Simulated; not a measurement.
# The vacancy V_O (site 1) in Li2TeO3 (C2/m) at charge 0

Wanted: the geometry of V_O (site 1) at charge 0 in Li2TeO3 (C2/m), and the states that it brings. We take a cell of 48 host atoms with 1 O taken out.

Calculated with an electronic-structure code; plane-wave PAW DFT, PBEsol; relaxation and single points of a defect supercell.

**1. The starting structure**

The cell holds 47 atoms: 16 Li, 8 Te and 23 O. Cell: a = 10.792 Å, b = 10.792 Å, c = 12.982 Å, α = 92.3°, β = 92.3°, γ = 123.5°. It derives from Li2TeO3 (space group C2/m). Vacuum lies along c. Nearest the centre at fractional (0.684, 0.684, 0.140): Te41 at 1.86 Å, Li38 at 1.91 Å, Li37 at 1.91 Å, O44 at 2.88 Å, O46 at 2.88 Å, O11 at 3.15 Å, O9 at 3.15 Å, Te5 at 3.30 Å.

As a file:

```xyz
47
Lattice="5.1068 -9.5070 -0.0056 5.1068 9.5070 -0.0056 -1.0817 0.0000 12.9371" Properties=species:S:1:pos:R:3
Li    0.9685   -1.4951    0.9079
Li    0.9685    1.4951    0.9079
Li    3.0566   -1.4951   12.0236
Li    3.0566    1.4951   12.0236
Te    3.5622    0.0000    2.1586
Te    0.4629    0.0000   10.7729
O     2.2937    0.0000   11.1209
O     1.7314    0.0000    1.8107
O     4.1233   -1.4306    1.0863
O    -0.0982   -1.4306   11.8453
O     4.1233    1.4306    1.0863
O    -0.0982    1.4306   11.8453
Li    3.5219    3.2583    0.9051
Li    3.5219    6.2486    0.9051
Li    5.6099    3.2583   12.0208
Li    5.6099    6.2486   12.0208
Te    6.1155    4.7535    2.1558
Te    3.0163    4.7535   10.7701
O     4.8471    4.7535   11.1181
O     4.2848    4.7535    1.8079
O     6.6766    3.3229    1.0835
O     2.4552    3.3229   11.8425
O     6.6766    6.1841    1.0835
O     2.4552    6.1841   11.8425
Li    3.5219   -6.2486    0.9051
Li    3.5219   -3.2583    0.9051
Li    5.6099   -6.2486   12.0208
Li    5.6099   -3.2583   12.0208
Te    6.1155   -4.7535    2.1558
Te    3.0163   -4.7535   10.7701
O     4.8471   -4.7535   11.1181
O     4.2848   -4.7535    1.8079
O     6.6766   -6.1841    1.0835
O     2.4552   -6.1841   11.8425
O     6.6766   -3.3229    1.0835
O     2.4552   -3.3229   11.8425
Li    6.0753   -1.4951    0.9023
Li    6.0753    1.4951    0.9023
Li    8.1633   -1.4951   12.0181
Li    8.1633    1.4951   12.0181
Te    8.6689    0.0000    2.1530
Te    5.5697    0.0000   10.7673
O     7.4004    0.0000   11.1153
O     9.2300   -1.4306    1.0807
O     5.0086   -1.4306   11.8397
O     9.2300    1.4306    1.0807
O     5.0086    1.4306   11.8397
```

The host's dielectric constants go in as inputs: principal values (1.60, 2.10, 2.36) for the electrons alone, principal values (1.80, 3.21, 4.27) with the ions, computed on the host (DFPT, PBEsol, on the LDA cell), and a cell off the functional's own equilibrium shifts the ionic part.

The cell's shortest repeat is 10.2 Å.

**2. Relaxing the atoms, PBEsol**

Each atom starts 0.05 Å or so off its site in a random direction: a symmetric start keeps its symmetry, and would miss off-centre moves and Jahn–Teller distortions. Forces are taken at the zone centre alone.

q0.relax_smeared/input.yaml

```yaml
crystal:
  lattice:
    - [2.55337514, -4.75348594, -0.00279077]
    - [2.55337514, 4.75348594, -0.00279077]
    - [-1.08167048, 0.0, 12.9371178]
  atoms:
    - { symbol: Li, position: [0.36180761, 0.04727223, 0.07026597] }
    - { symbol: Li, position: [0.04727223, 0.36180761, 0.07026597] }
    - { symbol: Li, position: [0.95272777, 0.63819239, 0.92973403] }
    - { symbol: Li, position: [0.63819239, 0.95272777, 0.92973403] }
    - { symbol: Te, position: [0.73294871, 0.73294871, 0.16717189] }
    - { symbol: Te, position: [0.26705129, 0.26705129, 0.83282811] }
    - { symbol: O, position: [0.63127908, 0.63127908, 0.85988175] }
    - { symbol: O, position: [0.36872092, 0.36872092, 0.14011825] }
    - { symbol: O, position: [0.97575306, 0.67479885, 0.08431991] }
    - { symbol: O, position: [0.32520115, 0.02424694, 0.91568009] }
    - { symbol: O, position: [0.67479885, 0.97575306, 0.08431991] }
    - { symbol: O, position: [0.02424694, 0.32520115, 0.91568009] }
  supercell: [2, 2, 1]
  defects: [{ vacancy: 43 }]
basis:
  ecutwfc: 280
  xc_grid: 2
hamiltonian:
  xc: pbesol
kpoints:
  mp_grid: { grid: [1, 1, 1] }
scf:
  occupations: { method: fermi_dirac, width: 0.01 }
  max_iter: 60
output:
  forces: true
  charged_corrections:
    epsilon: [[2.36, 0.0, -0.04], [0.0, 2.1, 0.0], [-0.04, 0.0, 1.6]]
    static_epsilon: [[4.27, 0.0, -0.11], [0.0, 3.21, 0.0], [-0.11, 0.0, 1.8]]
relax:
  f_tol: 0.01
  max_steps: 80
  random_displacement: { amplitude: 0.05, seed: 8 }
checkpoint:
  write: "../q0.relax_smeared.run"
  compress: false
  write_wavefunctions: true
  write_every: 100000
```

On the command line:

```
$ dft run input.yaml --threads 4 --pin off --max-ram 7536MiB --backend cpu --events-out ev --progress --plain --runs-dir out
```

Numbers of over 12 decimals in the logs are rounded to 6 here.

The log of the run:

```text
[... repeated set-up lines and file paths are left out, and long positions are rounded to six places ...]
Warning: basis.ecutwfc = 280 eV is below the records' recommended 420 eV, and the density's cutoff is lower with it unless basis.ecutrho_ratio is high enough to keep the records' density cutoff: compare with a run at a higher cutoff
Engine: dft, x86_64-unknown-linux-gnu
Pseudopotentials: kind: paw
Pseudopotential: Li, paw, valence charge 3, recommended cutoff 420 eV (normal), Li.paw
Pseudopotential: Te, paw, valence charge 16, recommended cutoff 420 eV (normal), Te.paw
Pseudopotential: O, paw, valence charge 6, recommended cutoff 420 eV (normal), O.paw
Functional definition: PBEsol
  exchange = pbesol_x
  correlation = pbesol_c
Crystal: 47 atoms, lattice volume = 1256.072 Å³
Basis set: ecut = 280 eV, 13377 PW (Γ), exchange–correlation on 120×120×144 points (8 copies of the dense FFT grid, shifted against one another)
Bands: 204, of which v1, the nominal top of the filled ones, is band 157 counted from 1 (156 counted from 0)
Symmetry: 1 space group operations
k-points: 1
Non-local potential: Li, projectors of the file, l = 0: 3, l = 1: 2, l = 2: 1
Non-local potential: Te, projectors of the file, l = 0: 2, l = 1: 2, l = 2: 2, l = 3: 2
Non-local potential: O, projectors of the file, l = 0: 2, l = 1: 2, l = 2: 1
PAW form: soft (Blöchl's): semilocal exchange-correlation on the pseudo side does not see the compensation charge
PAW frozen core: Te, regenerated for the run's functional, and the local potential with it (the file was generated under x = pbe(κ = 0.804, μ = 0.219515), c = pbe(β = 0.066725))
PAW frozen core: O, regenerated for the run's functional, and the local potential with it (the file was generated under x = pbe(κ = 0.804, μ = 0.219515), c = pbe(β = 0.066725))
PAW one-centre angular grid: Li, 110 points (default); XC on 64 Gauss nodes
PAW one-centre angular grid: Te, 590 points (default); XC on 64 Gauss nodes
PAW one-centre angular grid: O, 110 points (default); XC on 64 Gauss nodes
Initial density: superposition of atomic densities (neutral atoms: chi_scale 0, normalization atom), corrected by the library's trained network
Initial wavefunctions: pseudopotential atomic-orbital guess
Functional: x = pbesol(κ = 0.804, μ = 0.123457), c = pbesol(β = 0.046)
SCF iter   1: F=—  HF=-71357.557691 eV  |F-HF|=—  |Δ(HF+E_count)|=         —  Δρ=2.41e-2  dr2=3.84e0  ethr=1.77e-3  ⟨swp⟩=6.0  Hψ=823  notcnv=0  defer=11
preconditioner: auto → Resta (q_TF=auto, 2.165 Å⁻¹)  ε∞=2.5  [insulator: Δε(μ)=2.444 eV  Ē_g=12.195 eV  σ=0.010 eV  W_gap=1.00  n_scr=216 (ndim 8)  ℏωp=14.9 eV  f_vac=0.486  D(μ)=0.00/eV (n_scr^D=0)  ε∞_Penn≈2.5  vacuum switching on, ρ_ref=1.1e-2 e/Å³]
SCF iter   2: F=—  HF=-71356.680559 eV  |F-HF|=—  |Δ(HF+E_count)|=   8.77e-1  Δρ=8.27e-3  dr2=7.48e-1  ethr=1.22e-3  ⟨swp⟩=2.0  Hψ=336  notcnv=0  defer=39
SCF iter   3: F=—  HF=-71356.563508 eV  |F-HF|=—  |Δ(HF+E_count)|=   1.17e-1  Δρ=4.25e-3  dr2=6.40e-2  ethr=2.38e-4  ⟨swp⟩=2.0  Hψ=312  notcnv=0  defer=39
SCF iter   4: F=—  HF=-71356.577735 eV  |F-HF|=—  |Δ(HF+E_count)|=   1.42e-2  Δρ=9.25e-4  dr2=7.83e-3  ethr=2.04e-5  ⟨swp⟩=4.0  Hψ=284  notcnv=0  defer=39
SCF iter   5: F=—  HF=-71356.578595 eV  |F-HF|=—  |Δ(HF+E_count)|=   8.59e-4  Δρ=5.43e-4  dr2=3.56e-3  ethr=2.49e-6  ⟨swp⟩=2.0  Hψ=343  notcnv=0  defer=39
SCF iter   6: F=—  HF=-71356.578062 eV  |F-HF|=—  |Δ(HF+E_count)|=   5.33e-4  Δρ=9.60e-5  dr2=1.35e-4  ethr=1.13e-6  ⟨swp⟩=2.0  Hψ=266  notcnv=0  defer=39
SCF iter   7: F=—  HF=-71356.577807 eV  |F-HF|=—  |Δ(HF+E_count)|=   2.55e-4  Δρ=7.13e-5  dr2=6.18e-5  ethr=4.31e-8  ⟨swp⟩=2.0  Hψ=330  notcnv=0  defer=39
SCF iter   8: F=-71356.577800 eV  HF=-71356.577800 eV  |F-HF|=6.85e-7  |Δ(HF+E_count)|=   7.49e-6  Δρ=1.48e-5  dr2=2.24e-6  ethr=7.96e-10  ⟨swp⟩=3.0  Hψ=725  notcnv=0
SCF 1 converged in 8 iterations: F = -71356.577800 eV  dr2 = 2.24e-6
  greatest PAW one-centre occupation: 1.002 electrons in one spin orbital (limit 2), on the Te atom at site 29 (counted from 0), in its partial waves of l = 2
relax step   1: F+E_penalty+E_count = -71356.57780027 eV  Δ(F+E_penalty+E_count) = +0.000e0 eV  max|allowed force component| = 1.915e0 eV/Å  Δτ_max = 0.0000 Å  (8 SCF iters, dr2 threshold 2.50e-6 eV, accepted)
[... the SCF cycles and remarks between the steps are left out from here to the last step ...]
relax step   2: F+E_penalty+E_count = -71357.09616867 eV  Δ(F+E_penalty+E_count) = -5.184e-1 eV  max|allowed force component| = 4.565e-1 eV/Å  Δτ_max = 0.1984 Å  (6 SCF iters, dr2 threshold 1.00e-4 eV, accepted)
relax step   3: F+E_penalty+E_count = -71357.22046089 eV  Δ(F+E_penalty+E_count) = -1.243e-1 eV  max|allowed force component| = 1.694e-1 eV/Å  Δτ_max = 0.1118 Å  (7 SCF iters, dr2 threshold 1.30e-5 eV, accepted)
relax step   4: F+E_penalty+E_count = -71357.19965627 eV  Δ(F+E_penalty+E_count) = +2.080e-2 eV  max|allowed force component| = 2.853e-1 eV/Å  Δτ_max = 0.1332 Å  (8 SCF iters, dr2 threshold 1.79e-6 eV, rejected (line search))
relax step   5: F+E_penalty+E_count = -71357.26077241 eV  Δ(F+E_penalty+E_count) = -4.031e-2 eV  max|allowed force component| = 4.257e-2 eV/Å  Δτ_max = 0.0666 Å  (9 SCF iters, accepted)
relax step   6: F+E_penalty+E_count = -71357.26293410 eV  Δ(F+E_penalty+E_count) = -2.162e-3 eV  max|allowed force component| = 1.652e-2 eV/Å  Δτ_max = 0.0206 Å  (8 SCF iters, dr2 threshold 1.14e-7 eV, accepted)
SCF iter   1: F=—  HF=-71357.263708 eV  |F-HF|=—  |Δ(HF+E_count)|=         —  Δρ=3.74e-4  dr2=9.84e-4  ethr=2.74e-6  ⟨swp⟩=5.0  Hψ=508  notcnv=0  defer=37
SCF iter   2: F=—  HF=-71357.263522 eV  |F-HF|=—  |Δ(HF+E_count)|=   1.86e-4  Δρ=2.01e-4  dr2=2.62e-4  ethr=3.13e-7  ⟨swp⟩=2.0  Hψ=284  notcnv=0  defer=38
SCF iter   3: F=—  HF=-71357.263515 eV  |F-HF|=—  |Δ(HF+E_count)|=   6.80e-6  Δρ=1.06e-4  dr2=1.24e-4  ethr=8.35e-8  ⟨swp⟩=2.0  Hψ=268  notcnv=0  defer=38
SCF iter   4: F=—  HF=-71357.263448 eV  |F-HF|=—  |Δ(HF+E_count)|=   6.69e-5  Δρ=1.47e-5  dr2=2.29e-6  ethr=3.96e-8  ⟨swp⟩=2.0  Hψ=268  notcnv=0  defer=38
SCF iter   5: F=—  HF=-71357.263163 eV  |F-HF|=—  |Δ(HF+E_count)|=   2.85e-4  Δρ=1.16e-5  dr2=1.34e-6  ethr=7.30e-10  ⟨swp⟩=2.0  Hψ=323  notcnv=0  defer=38
SCF iter   6: F=—  HF=-71357.263163 eV  |F-HF|=—  |Δ(HF+E_count)|=   3.01e-8  Δρ=4.86e-6  dr2=1.64e-7  ethr=4.26e-10  ⟨swp⟩=2.0  Hψ=266  notcnv=0  defer=38
SCF iter   7: F=-71357.263163 eV  HF=-71357.263163 eV  |F-HF|=7.34e-8  |Δ(HF+E_count)|=   1.30e-7  Δρ=2.76e-6  dr2=9.18e-8  ethr=3.18e-11  ⟨swp⟩=4.0  Hψ=591  notcnv=0
SCF 7 converged in 7 iterations: F = -71357.263163 eV  dr2 = 9.18e-8
relax step   7: F+E_penalty+E_count = -71357.26316276 eV  Δ(F+E_penalty+E_count) = -2.287e-4 eV  max|allowed force component| = 2.887e-3 eV/Å  Δτ_max = 0.0053 Å  (7 SCF iters, accepted)
NSCF: frozen V_eff on 1 k-points
the band table was solved once a step of the walk had ended and its energy, with any forces and stress, was formed, with the checks that follow a solve (921 applications of the Hamiltonian). They found nothing against the state; [...]
SCF converged after 7 iterations
Free energy (F): -71357.263163 eV
Harris-Foulkes:  -71357.263163 eV  (|F-HF|=7.34e-8)
Internal energy: -71357.263163 eV  (E = F + TS)
E sigma→0 (E₀):  -71357.263163 eV
Fermi energy:    2.157585 eV
--- Per-component energies (eV) ---
  E_band       = -5677.582352
  E_kinetic    = 5959.852041
  E_local      = -81827.009087  (includes V_loc(G=0)·N_el)
  E_nonlocal   = -1973.125592
  E_hartree    = 39728.710490
  E_xc         = -2866.060907
  E_vxc        = -3246.951549  (∫ρ·V_xc dr)
  E_paw        = -40480.528206  (= ΣΔE_a)
  E_vpaw       = -4048.026992  (= ΣTr[D̂ρ^β])
  E_aug_tail   = 0.261775  (compensation charges beyond the density's cutoff)
  E_ewald      = 10096.826180
  E_core_change = 3.810143  (= ΣΔE_core)
  E_smearing   = -0.000000  (= −TS)
  E_closure    = 0.000000  (closes the sum)
  Σ components = -71357.263163   (vs F -71357.263163, Δ=0.00e0)
--- Forces (eV/Å), atoms counted from 1 ---
  atom   1  Li    -0.00013799    -0.00027997     0.00074549
  atom   2  Li     0.00037617     0.00023752     0.00084317
  [... 2 atoms left out ...]
  atom   5  Te     0.00038774     0.00002629     0.00179878
  [... 3 atoms left out ...]
  atom   9  O     -0.00130656     0.00017396    -0.00111935
  [... 1 atom left out ...]
  atom  11  O     -0.00191174     0.00130258    -0.00127366
  [... 25 atoms left out ...]
  atom  37  Li     0.00001003    -0.00112061     0.00105397
  atom  38  Li    -0.00067109     0.00137652     0.00127615
  [... 2 atoms left out ...]
  atom  41  Te    -0.00288605    -0.00001647     0.00102785
  [... 2 atoms left out ...]
  atom  44  O      0.00177947    -0.00055434    -0.00137037
  atom  45  O      0.00149549    -0.00079014    -0.00037107
  atom  46  O      0.00099141     0.00122546    -0.00158291
  atom  47  O      0.00075324     0.00028276     0.00023074
  max |Σ_I F_I| component: 5.00e-5 eV/Å
--- Band table (eV) ---
  k-point 0: bands = ["-42.9371", "-42.9347", "-42.3968", "-42.3915", [... 196 left out ...] "8.1271", "8.3389", "8.4281", "8.4801"]
--- Relaxed structure (7 steps of the walk, 6 accepted, 0 SCFs on fresh bases) ---
  F+E_penalty+E_count = -71357.26316276 eV   max|allowed force component| = 2.887e-3 eV/Å
  atoms:
    - { symbol: Li, position: [0.171134, 0.016488, 0.074039] }
    - { symbol: Li, position: [0.016302, 0.171270, 0.073982] }
    [... 2 atoms left out ...]
    - { symbol: Te, position: [0.368336, 0.368524, 0.168214] }
    [... 3 atoms left out ...]
    - { symbol: O, position: [0.497169, 0.347145, 0.087632] }
    [... 1 atom left out ...]
    - { symbol: O, position: [0.347049, 0.497337, 0.087545] }
    [... 25 atoms left out ...]
    - { symbol: Li, position: [0.686935, 0.521561, 0.066092] }
    - { symbol: Li, position: [0.521447, 0.687120, 0.065979] }
    [... 2 atoms left out ...]
    - { symbol: Te, position: [0.842964, 0.843165, 0.158663] }
    [... 2 atoms left out ...]
    - { symbol: O, position: [0.982622, 0.830073, 0.079597] }
    - { symbol: O, position: [0.664223, 0.514600, 0.917249] }
    - { symbol: O, position: [0.829902, 0.982775, 0.079516] }
    - { symbol: O, position: [0.514430, 0.664425, 0.917123] }
```

The job ended after 24 s (4 threads of Intel Xeon Platinum 8259CL at 2.50GHz (Skylake/Cascade Lake), shared host; peak memory 0.86 GiB; 79 s of CPU time).

The steps of the relaxation:

```csv
step,energy less that of the first step (eV),largest force component (eV/Å)
1,0.0000,1.9149
2,-0.5184,0.4565
3,-0.6427,0.1694
4,-0.6219,0.2853
5,-0.6830,0.0426
6,-0.6851,0.0165
7,-0.6854,0.0029
```

Relaxation step 4 was tried and not accepted.

The atoms that moved most (Å, from the sites as typed, ahead of the random displacement, the mean shift of all atoms taken out):

```csv
atom,dx,dy,dz,length
Te41,-0.227,0.000,-0.108,0.251
O9,0.097,0.003,0.044,0.106
O11,0.097,-0.003,0.043,0.106
Li1,-0.087,0.023,0.051,0.104
Li2,-0.088,-0.023,0.050,0.104
Li38,0.028,0.078,-0.054,0.099
Li37,0.028,-0.079,-0.052,0.098
O46,-0.056,0.021,-0.060,0.085
```

The largest force component ends at 0.0029 eV/Å, within the tolerance of 0.01 eV/Å. The energy fell by 0.69 eV, counted from the randomly displaced start.

Neighbours of the ideal centre at the end:

```csv
atom,distance (Å)
Te41,1.618
Li37,1.983
Li38,1.986
O44,2.857
O46,2.859
O9,3.060
O11,3.061
Te5,3.278
O45,3.296
O47,3.299
```

(Continued in part 2 of 2.)

[Logs are printed without paths, hosts, clocks, repeated set-up lines and the standing remarks that a program may print on its own settings, such as how far it seeks lower states.]

[Hosts, paths, dates, database ids (printed as entryN), source tags and the programs' standing remarks are cut or masked in the printed files.]

[A defect's name tells the site on which it was built; relaxed atoms can leave that site.]

[For some hosts the program warned that the k-mesh of the response run may be too coarse for force constants and the static dielectric constant; such warnings are not shown here.]
